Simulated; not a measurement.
## Moving the knobs of a GW run on LaTaN2O (C2/m)

Aim: change settings of a G0W0 run on LaTaN2O (C2/m) and see what moves.

Program: an electronic-structure code. Level of theory: G0W0 on LDA, plane waves, PAW. Results are calculated unless marked as measured.

### Step 1. Starting point

The structure is monoclinic, space group C2/m (No. 12). Conventional cell: a = 7.967 Å, b = 8.071 Å, c = 5.735 Å, α = 90.00°, β = 133.64°, γ = 90.00°. Nearest to La lie 7 N at 2.47 to 3.17 Å and 4 O at 2.60 to 3.24 Å. Nearest to Ta lie 2 O at 2.05 Å and 4 N at 2.08 Å. Nearest to N lie 2 Ta at 2.08 Å and 4 La at 2.71 to 2.97 Å. N has 2 Ta at 2.08 Å and 3 La at 2.47 to 3.17 Å nearest. Nearest to O lie 2 Ta at 2.05 Å and 4 La at 2.60 to 3.24 Å. Farther neighbours and most contacts between anions are not listed.

Coordinates:

```cif
data_structure
_symmetry_space_group_name_H-M 'P 1'
_symmetry_Int_Tables_number 1
_cell_length_a 5.6703
_cell_length_b 5.6703
_cell_length_c 5.7346
_cell_angle_alpha 119.001
_cell_angle_beta 119.001
_cell_angle_gamma 90.742
_cell_volume 133.42
loop_
_atom_site_label
_atom_site_type_symbol
_atom_site_fract_x
_atom_site_fract_y
_atom_site_fract_z
_atom_site_occupancy
La1 La 0.24957 0.24957 0.50691 1
La2 La 0.75043 0.75043 0.49309 1
Ta3 Ta 0.00000 0.50000 0.00000 1
Ta4 Ta 0.50000 0.00000 0.00000 1
N5 N 0.23120 0.76880 0.50000 1
N6 N 0.32555 0.32555 0.03148 1
N7 N 0.76880 0.23120 0.50000 1
N8 N 0.67445 0.67445 0.96852 1
O9 O 0.81089 0.18911 0.00000 1
O10 O 0.18911 0.81089 0.00000 1
```

The cell and positions are those that the Materials Project relaxed with its own functionals (PBE, PBE+U or r2SCAN), kept fixed. Spin-orbit coupling is left out unless a step names it. The default PAW set here is soft_2. Its files were made with PBE.

### Step 2. The base run: 2×2×4 mesh, 340 empty bands, screening to 108 eV

Now the one-shot GW correction: screening in the RPA, then the self-energy of the levels asked for.

Input file input.yaml:

```yaml
crystal:
  lattice:
    - [3.983451, -4.035399, 0.0]
    - [3.983451, 4.035399, 0.0]
    - [-3.95767, 0.0, 4.150066]
  atoms:
    - { symbol: La, position: [0.249566, 0.249566, 0.506906] }
    - { symbol: La, position: [0.750434, 0.750434, 0.493094] }
    - { symbol: Ta, position: [0.0, 0.5, 0.0] }
    - { symbol: Ta, position: [0.5, 0.0, 0.0] }
    - { symbol: "N", position: [0.2312, 0.7688, 0.5] }
    - { symbol: "N", position: [0.325549, 0.325549, 0.031479] }
    - { symbol: "N", position: [0.7688, 0.2312, 0.5] }
    - { symbol: "N", position: [0.674451, 0.674451, 0.968521] }
    - { symbol: O, position: [0.810894, 0.189106, 0.0] }
    - { symbol: O, position: [0.189106, 0.810894, 0.0] }
kpoints:
  mp_grid: { grid: [2, 2, 4] }
hamiltonian:
  xc: lda
scf:
  occupations: { method: fixed }
gw:
  n_empty_bands: 340
  ecut_chi: 108
  qp_bands: [v3, c3]
  qp_kpoints: band_edges
  screening: { model: contour_deformation }
```

The run is started by

```sh
$ dft run input.yaml --threads 3 --pin off --max-ram 92160MiB --backend cuda --events-out ev --progress --plain --runs-dir out --devices 1 --max-vram 13GiB
```

Numbers of over 12 decimals in the logs are rounded to 6 here.

Output:

```text
GPUs: using 1 of 1 available (devices: 1).
Engine: dft, x86_64-unknown-linux-gnu
Pseudopotentials: kind: paw
Pseudopotential: La, paw, valence charge 11, recommended cutoff 420 eV (normal), La.paw
Pseudopotential: Ta, paw, valence charge 13, recommended cutoff 420 eV (normal), Ta.paw
Pseudopotential: N, paw, valence charge 5, recommended cutoff 420 eV (normal), N.paw
Pseudopotential: O, paw, valence charge 6, recommended cutoff 420 eV (normal), O.paw
Functional definition: SPW92
  exchange = slater_x
  correlation = pw_c
device memory: the entry about to start is reckoned to put 2.7 GiB on a device that reports 49.2 GiB free (of which the cap on the GPU budget leaves the run 13.0 GiB)
GPU FFT provider: cuFFT
GPU libraries: cuBLAS 13.8.2, cuFFT 12.4.0, cuSOLVER 12.3.4
Crystal: 10 atoms, lattice volume = 133.423 Å³
Basis set: ecut = 420 eV, 2631 PW (Γ)
Bands: 50, of which v1, the nominal top of the filled ones, is band 40 counted from 1 (39 counted from 0)
Symmetry: 4 space group operations
Space group: C2/m (ITA 12), of the structure as read, at distance tolerance 5.1e-5 Å
k-points: 9 of 16
Non-local potential: La, projectors of the file, l = 0: 3, l = 1: 2, l = 2: 2, l = 3: 3
Non-local potential: Ta, projectors of the file, l = 0: 3, l = 1: 2, l = 2: 2, l = 3: 1
Non-local potential: N, projectors of the file, l = 0: 2, l = 1: 2, l = 2: 1
Non-local potential: O, projectors of the file, l = 0: 2, l = 1: 2, l = 2: 1
PAW form: soft (Blöchl's): semilocal exchange-correlation on the pseudo side does not see the compensation charge
PAW frozen core: La, regenerated for the run's functional, and the local potential with it (the file was generated under x = pbe(κ = 0.804, μ = 0.219515), c = pbe(β = 0.066725))
PAW frozen core: Ta, regenerated for the run's functional, and the local potential with it (the file was generated under x = pbe(κ = 0.804, μ = 0.219515), c = pbe(β = 0.066725))
PAW frozen core: N, regenerated for the run's functional, and the local potential with it (the file was generated under x = pbe(κ = 0.804, μ = 0.219515), c = pbe(β = 0.066725))
PAW frozen core: O, regenerated for the run's functional, and the local potential with it (the file was generated under x = pbe(κ = 0.804, μ = 0.219515), c = pbe(β = 0.066725))
PAW one-centre angular grid: La, 590 points (default); XC on 64 Gauss nodes
PAW one-centre angular grid: Ta, 590 points (default); XC on 64 Gauss nodes
PAW one-centre angular grid: N, 110 points (default); XC on 64 Gauss nodes
PAW one-centre angular grid: O, 110 points (default); XC on 64 Gauss nodes
Initial density: superposition of atomic densities (neutral atoms: chi_scale 0, normalization atom), corrected by the library's trained network
Initial wavefunctions: pseudopotential atomic-orbital guess
[...]
NSCF: frozen V_eff on 1 k-points
device memory: the entry about to start is reckoned to put 0.8 GiB on a device that reports 52.4 GiB free (of which the cap on the GPU budget leaves the run 13.0 GiB)
NSCF: frozen V_eff on 1 k-points
SCF converged after 7 iterations
Free energy (F): -34138.709784 eV
Harris-Foulkes:  -34138.709784 eV  (|F-HF|=5.36e-9)
Internal energy: -34138.709784 eV  (E = F + TS)
E sigma→0 (E₀):  -34138.709784 eV
Fermi energy:    13.311046 eV
--- Per-component energies (eV) ---
  E_band       = -226.660105
  E_kinetic    = 1976.274755
  E_local      = -3260.036560  (includes V_loc(G=0)·N_el)
  E_nonlocal   = 526.903237
  E_hartree    = 1123.850316
  E_xc         = -1092.607324
  E_vxc        = -1192.537994  (∫ρ·V_xc dr)
  E_paw        = -27552.623020  (= ΣΔE_a)
  E_vpaw       = -524.972859  (= ΣTr[D̂ρ^β])
  E_aug_tail   = 0.005776  (compensation charges beyond the density's cutoff)
  E_ewald      = -5862.154222
  E_core_change = 1.677257  (= ΣΔE_core)
  E_smearing   = -0.000000  (= −TS)
  E_closure    = 0.000000  (closes the sum)
  Σ components = -34138.709784   (vs F -34138.709784, Δ=0.00e0)
--- Band table (eV; the first three rows and the last of 9) ---
  k-point 0: bands = [... 36 lower, 12.4483, 12.7611, 12.9013, 13.3110, 14.0429, 14.1575, 14.1709, 15.3057, ... 6 higher]
  k-point 1: bands = [... 36 lower, 11.9631, 12.2084, 12.5198, 12.8881, 14.2047, 15.2402, 15.2471, 15.7366, ... 6 higher]
  k-point 2: bands = [... 36 lower, 12.0592, 12.1330, 12.4038, 12.7129, 14.2720, 15.6907, 16.0410, 16.1440, ... 6 higher]
  k-point 8: bands = [... 36 lower, 11.1376, 13.0860, 13.1348, 13.2648, 13.9926, 15.7336, 15.8191, 16.2430, ... 6 higher]
--- G₀W₀: contour deformation, 8 samples at zero and on the imaginary axis and 1 off it, 16 q-points, 340 empty bands' worth ---
  eigenvalues of the whole cell's RPA ε∞ on this k-mesh (on a slab, of 1 + 4πα/V) = 10.7883, 22.3719, 38.3674; static W/v taken at q = 0 is 0.048661
  gw.qp_kpoints: band_edges: 9 of 9 stored k-points solved, in 1 pass; an edge of the gap read off the rows below is read off those points alone
    ik  band        ε_KS         Σx   Σc(E_QP)       V_xc       Z   E_QP_lin       E_QP  E_QP is
     0    38     12.7611   -21.0102     2.8977   -18.3323  0.7150    12.9793    12.9810  root
     0    39     12.9013   -20.8958     2.7449   -18.3669  0.7200    13.1156    13.1172  root
     0    40     13.3110   -21.9731     2.9446   -19.2607  0.7224    13.5414    13.5432  root
     0    41     14.0429   -12.9494    -4.2218   -17.8342  0.7563    14.7440    14.7058  root
     0    42     14.1575   -12.5814    -4.8074   -18.0931  0.7518    14.9232    14.8617  root
     0    43     14.1709   -13.3911    -4.0068   -18.1690  0.7453    14.9748    14.9419  root
     1    38     12.2084   -20.7387     3.0641   -17.8514  0.7078    12.3840    12.3852  root
     1    39     12.5198   -22.3116     3.2295   -19.2546  0.7195    12.6911    12.6923  root
[...]
8    40     13.2648   -20.0020     2.5033   -17.7504  0.7155    13.5143    13.5165  root
     8    41     13.9926   -13.3120    -4.6695   -18.8869  0.7555    14.9398    14.8979  root
     8    42     15.7336   -13.7545    -5.4286   -20.2854  0.7202    16.8716    16.8358  root
     8    43     15.8191   -14.5013    -5.3211   -20.8276  0.7262    16.8846    16.8244  root
```

Elapsed: 25 s, on 1 × NVIDIA H100 80GB HBM3 (shared by 6 runs) with 3 threads of AMD EPYC 7R13 (Zen 3), shared host; peak memory 1.4 GiB; 32 s of CPU time.

This step gave:

* bands summed: 380
* RPA ε∞ on this mesh (eigenvalues): 10.79, 22.37, 38.37
* plane waves in the screening matrix: 331
* q-points in the mesh: 16
* G0W0 gap on the mesh: 1.163 eV
* k of the valence top: 0, 0, 0
* k of the conduction bottom: 0, 0, 0
* starting gap on the mesh: 0.5385 eV
* Z at the valence top: 0.7224
* Z at the conduction bottom: 0.7563
* least direct G0W0 gap on the computed points: 1.163 eV

The gap on the mesh goes from 0.54 eV to 1.16 eV, a correction of +0.62 eV, though a band edge has moved to another state.

### Step 3. Variant: norm-conserving files, smooth pair densities

This step: G0W0 on LDA, plane waves, norm-conserving pseudopotentials.

Changes to input.yaml since step 2:

```diff
@@ -20,2 +20,3 @@
   xc: lda
+  pseudopotentials: { kind: nc }
 scf:
@@ -23,4 +24,4 @@
 gw:
-  n_empty_bands: 340
-  ecut_chi: 108
+  n_empty_bands: 216
+  ecut_chi: 80
   qp_bands: [v3, c3]
@@ -28 +29,2 @@
   screening: { model: contour_deformation }
+  pair_densities: pseudo
```

The run is started by

```sh
$ dft run input.yaml --threads 3 --pin off --max-ram 92160MiB --backend cpu --events-out ev --progress --plain --runs-dir out
```

Output:

```text
Error: no pseudopotential record for La at <dir> Nothing was run.
  By this build's list the table `kind: nc`, `accuracy: standard` of `hamiltonian.pseudopotentials` has no La in this build's library.
Fix: take La from another table that serves this run, or name a record of your own for La alone.
  `kind`, and `accuracy` or `source` (`level` with this project's own files alone, `core` of norm-conserving files with no table named), under `hamiltonian.pseudopotentials` apply to every element of the deck. For LDA this build's library has files of La, which may not all serve this run, under
    kind: paw      source: jth
  To change La alone, name a record of the deck's `kind` under `hamiltonian.pseudopotentials.paw`, as `La: <path>` (`python -m dft.pseudopotential add <file.upf> <file.paw>` makes one from a UPF file).
  `python` is the interpreter of the environment that holds the engine's wheel, or a checkout's `.venv/bin/python`.
```

The job ended after 0.06 s (3 threads; peak memory 0.073 GiB).

Against the base:

```
              setting         base          variant
                files  default PAW  norm-conserving
          empty bands          340              216
screening cutoff (eV)          108               80
       pair densities            -           pseudo
```

The program refused the input before any cycle.

The program's message: “Error: no pseudopotential record for La at <dir> Nothing was run.”

### Step 4. Variant: accuracy level

This step: G0W0 on LDA, plane waves, PAW.

Changes to input.yaml since step 3:

```diff
@@ -20,3 +20,2 @@
   xc: lda
-  pseudopotentials: { kind: nc }
 scf:
@@ -24,4 +23,4 @@
 gw:
-  n_empty_bands: 216
-  ecut_chi: 80
+  n_empty_bands: 302
+  ecut_chi: 100
   qp_bands: [v3, c3]
@@ -29,2 +28,2 @@
   screening: { model: contour_deformation }
-  pair_densities: pseudo
+accuracy: low
```

The run is started by

```sh
$ dft run input.yaml --threads 3 --pin off --max-ram 92160MiB --backend cuda --events-out ev --progress --plain --runs-dir out --devices 1 --max-vram 13GiB
```

Output:

```text
settings of this run that can trade accuracy for cost: accuracy: low. Do not mix this run's numbers with those of runs without the same settings; the input reference describes each key
GPUs: using 1 of 1 available (devices: 1).
[...]
GPU FFT provider: cuFFT
GPU libraries: cuBLAS 13.8.2, cuFFT 12.4.0, cuSOLVER 12.3.4
Crystal: 10 atoms, lattice volume = 133.423 Å³
Basis set: ecut = 420 eV, 2631 PW (Γ)
Bands: 50, of which v1, the nominal top of the filled ones, is band 40 counted from 1 (39 counted from 0)
[... 1 set-up line as in the run before ...]
[...]
k-points: 9 of 16
[...]
GPU buffer pool allocated for 64000 grid points (all kernels)
[...]
SCF iter   1: F=—  HF=-34138.748397 eV  |F-HF|=—  |Δ(HF+E_count)|=         —  Δρ=1.18e-2  dr2=1.70e-1  ethr=1.77e-3  ⟨swp⟩=3.8  Hψ=1555  notcnv=0  defer=64
[...]
SCF iter   7: F=-34138.709784 eV  HF=-34138.709784 eV  |F-HF|=5.36e-9  |Δ(HF+E_count)|=   1.47e-7  Δρ=6.21e-6  dr2=5.65e-8  ethr=1.25e-10  ⟨swp⟩=13.9  Hψ=2280  notcnv=0
SCF 1 converged in 7 iterations: F = -34138.709784 eV  dr2 = 5.65e-8
[...]
NSCF: frozen V_eff on 9 k-points
[...]
G₀W₀ screening: q 1/9
[... further progress lines ...]
[...]
SCF converged after 7 iterations
Free energy (F): -34138.709784 eV
[...]
Internal energy: -34138.709784 eV  (E = F + TS)
E sigma→0 (E₀):  -34138.709784 eV
Fermi energy:    13.311046 eV
[...]
--- Band table (eV; the first three rows and the last of 9) ---
  k-point 0: bands = [... 36 lower, 12.4483, 12.7611, 12.9013, 13.3110, 14.0429, 14.1575, 14.1709, 15.3057, ... 6 higher]
  k-point 1: bands = [... 36 lower, 11.9631, 12.2084, 12.5198, 12.8881, 14.2047, 15.2402, 15.2471, 15.7366, ... 6 higher]
  k-point 2: bands = [... 36 lower, 12.0592, 12.1330, 12.4038, 12.7129, 14.2720, 15.6907, 16.0410, 16.1440, ... 6 higher]
  k-point 8: bands = [... 36 lower, 11.1376, 13.0860, 13.1348, 13.2648, 13.9926, 15.7336, 15.8191, 16.2430, ... 6 higher]
[...]
0    38     12.7611   -21.0102     2.9454   -18.3323  0.7157    13.0262    13.0287  root
     0    39     12.9013   -20.8958     2.7919   -18.3669  0.7207    13.1617    13.1642  root
     0    40     13.3110   -21.9731     2.9982   -19.2607  0.7233    13.5941    13.5968  root
     0    41     14.0429   -12.9494    -4.2017   -17.8342  0.7568    14.7813    14.7260  root
     0    42     14.1575   -12.5814    -4.7302   -18.0931  0.7523    14.9584    14.9390  root
     0    43     14.1709   -13.3911    -3.9478   -18.1690  0.7458    15.0143    15.0009  root
     1    38     12.2084   -20.7387     3.1076   -17.8514  0.7096    12.4270    12.4287  root
     1    39     12.5198   -22.3116     3.2775   -19.2546  0.7206    12.7385    12.7403  root
[...]
8    40     13.2648   -20.0020     2.5509   -17.7504  0.7164    13.5611    13.5641  root
     8    41     13.9926   -13.3120    -4.6022   -18.8869  0.7560    14.9782    14.9653  root
     8    42     15.7336   -13.7545    -5.3719   -20.2854  0.7230    16.9178    16.8925  root
     8    43     15.8191   -14.5013    -5.2468   -20.8276  0.7255    16.9233    16.8987  root
```

It took 16 s on 1 × NVIDIA H100 80GB HBM3 (shared by 6 runs) with 3 threads; peak memory 1.4 GiB; 24 s of CPU time.

The G0W0 gap on the mesh is 1.129 eV.

Against the base:

```
              setting  base  variant
          empty bands   340      302
screening cutoff (eV)   108      100
             accuracy     -      low
```

```
                                    quantity  variant   base
                    starting gap on the mesh    0.538  0.538
                        G0W0 gap on the mesh    1.129  1.163
least direct G0W0 gap on the computed points    1.129  1.163
                        Z at the valence top    0.723  0.722
                  Z at the conduction bottom    0.757  0.756
```

### Step 5. Outcome

| Quantity | Value |
| --- | --- |
| base | 1.16 eV, 25 s |
| norm-conserving files, smooth pair densities | refused, 0.06 s |
| accuracy level | 1.13 eV, 16 s |

What this shows: Norm-conserving files, smooth pair densities: the run ended as refused. Accuracy level: the gap moves by −0.03 eV. The variant differs from the base in empty bands, screening cutoff and accuracy together, so the change can't be laid to one of them. All runs here use a coarse mesh and modest cutoffs; they test settings and are not final values. The 2×2×4 mesh is coarse for this cell (its supercell is 11 Å along the shortest edge). The RPA ε∞ on it, from the LDA start, is 10.79, 22.37 and 38.37; such meshes misread the long-range screening, most where the gap is narrow. Empty 4f levels lie among the conduction bands. Their place in the start is unsure; it enters the screening, and the edge itself where they lie low. The many-body steps are scalar-relativistic: spin-orbit coupling is not in them.

[Paths, hosts, dates, memory and timing lines, banners, echoed tables and standing remarks are left out of the program output.]

[Logs are printed without paths, hosts, clocks, repeated set-up lines and the standing remarks that a program may print on its own settings, such as how far it seeks lower states.]

[Runs of the session that timed out or met a known fault of the program may be left out.]

[Cells called generated may have been cut or substituted from an entry of the Crystallography Open Database or the Materials Project.]

[Hosts, paths, dates, database ids (printed as entryN), source tags and the programs' standing remarks are cut or masked in the printed files.]
